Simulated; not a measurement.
**C (R-3m, 2 atoms in the cell): phonons and vibrational spectra**

It takes space group R-3m (No. 166, trigonal). Conventional cell: a = 2.458 Å, b = 2.458 Å, c = 9.810 Å, α = 90.00°, β = 90.00°, γ = 120.00°. C has 3 C at 1.42 Å nearest.

* method: DFT PBEsol+D3(BJ), scalar-relativistic, plane waves, PAW
* program: unnamed code
* settings of one run: cutoff 420 eV, 12×12×12 k-mesh, 4×4×4 q-mesh, fixed occupations
* cost: 2 runs, 5.4 min in all on 4 threads of Arm Neoverse V1, shared host (the runs of this entry)
* notes: The database entry behind the starting cell is an old determination (1942). In the phonons the program treats the change of the C6 weights of the dispersion term with coordination only in part. With the field response the log warns that the k mesh is coarse for the force constants too, so the frequencies may not be converged. In at least one run the field response is not settled by the k meshes in reach, so its dielectric tensor, Born charges and longitudinal modes are rough. The program warns that the Raman tensors are not converged in the k mesh, so the intensities are rough. These are harmonic frequencies at zero temperature: anharmonic shifts, linewidths and thermal expansion are left out.
* space group (within 0.01 Å): R-3m
* volume per atom: 8.56 Å³
* gap on the k-mesh: 0.769 eV
* highest optical mode at the zone centre (no LO-TO term): 1583 cm⁻¹
* top of the zone-centre spectrum with the field: 1583 cm⁻¹
* lowest optical zone-centre mode: 866 cm⁻¹
* mean high-frequency dielectric constant: 71.4
* mean static dielectric constant: 71.4
* largest Born charge (third of the trace): 0 e
* lowest mode on the q mesh (acoustic modes at Γ apart): 34.4 cm⁻¹
* highest frequency on the path or at a solved wavevector: 1608 cm⁻¹
* imaginary modes on the 4×4×4 q mesh: none

The structure is a minimum as far as tested: no mode is imaginary at the 13 irreducible wavevectors of the 4×4×4 mesh, and the softest away from the acoustic zeros lies at 34 cm⁻¹. The optical modes at Γ span 866 to 1583 cm⁻¹.

[Hosts, paths, dates, database ids (printed as entryN), source tags and the programs' standing remarks are cut or masked in the printed files.]
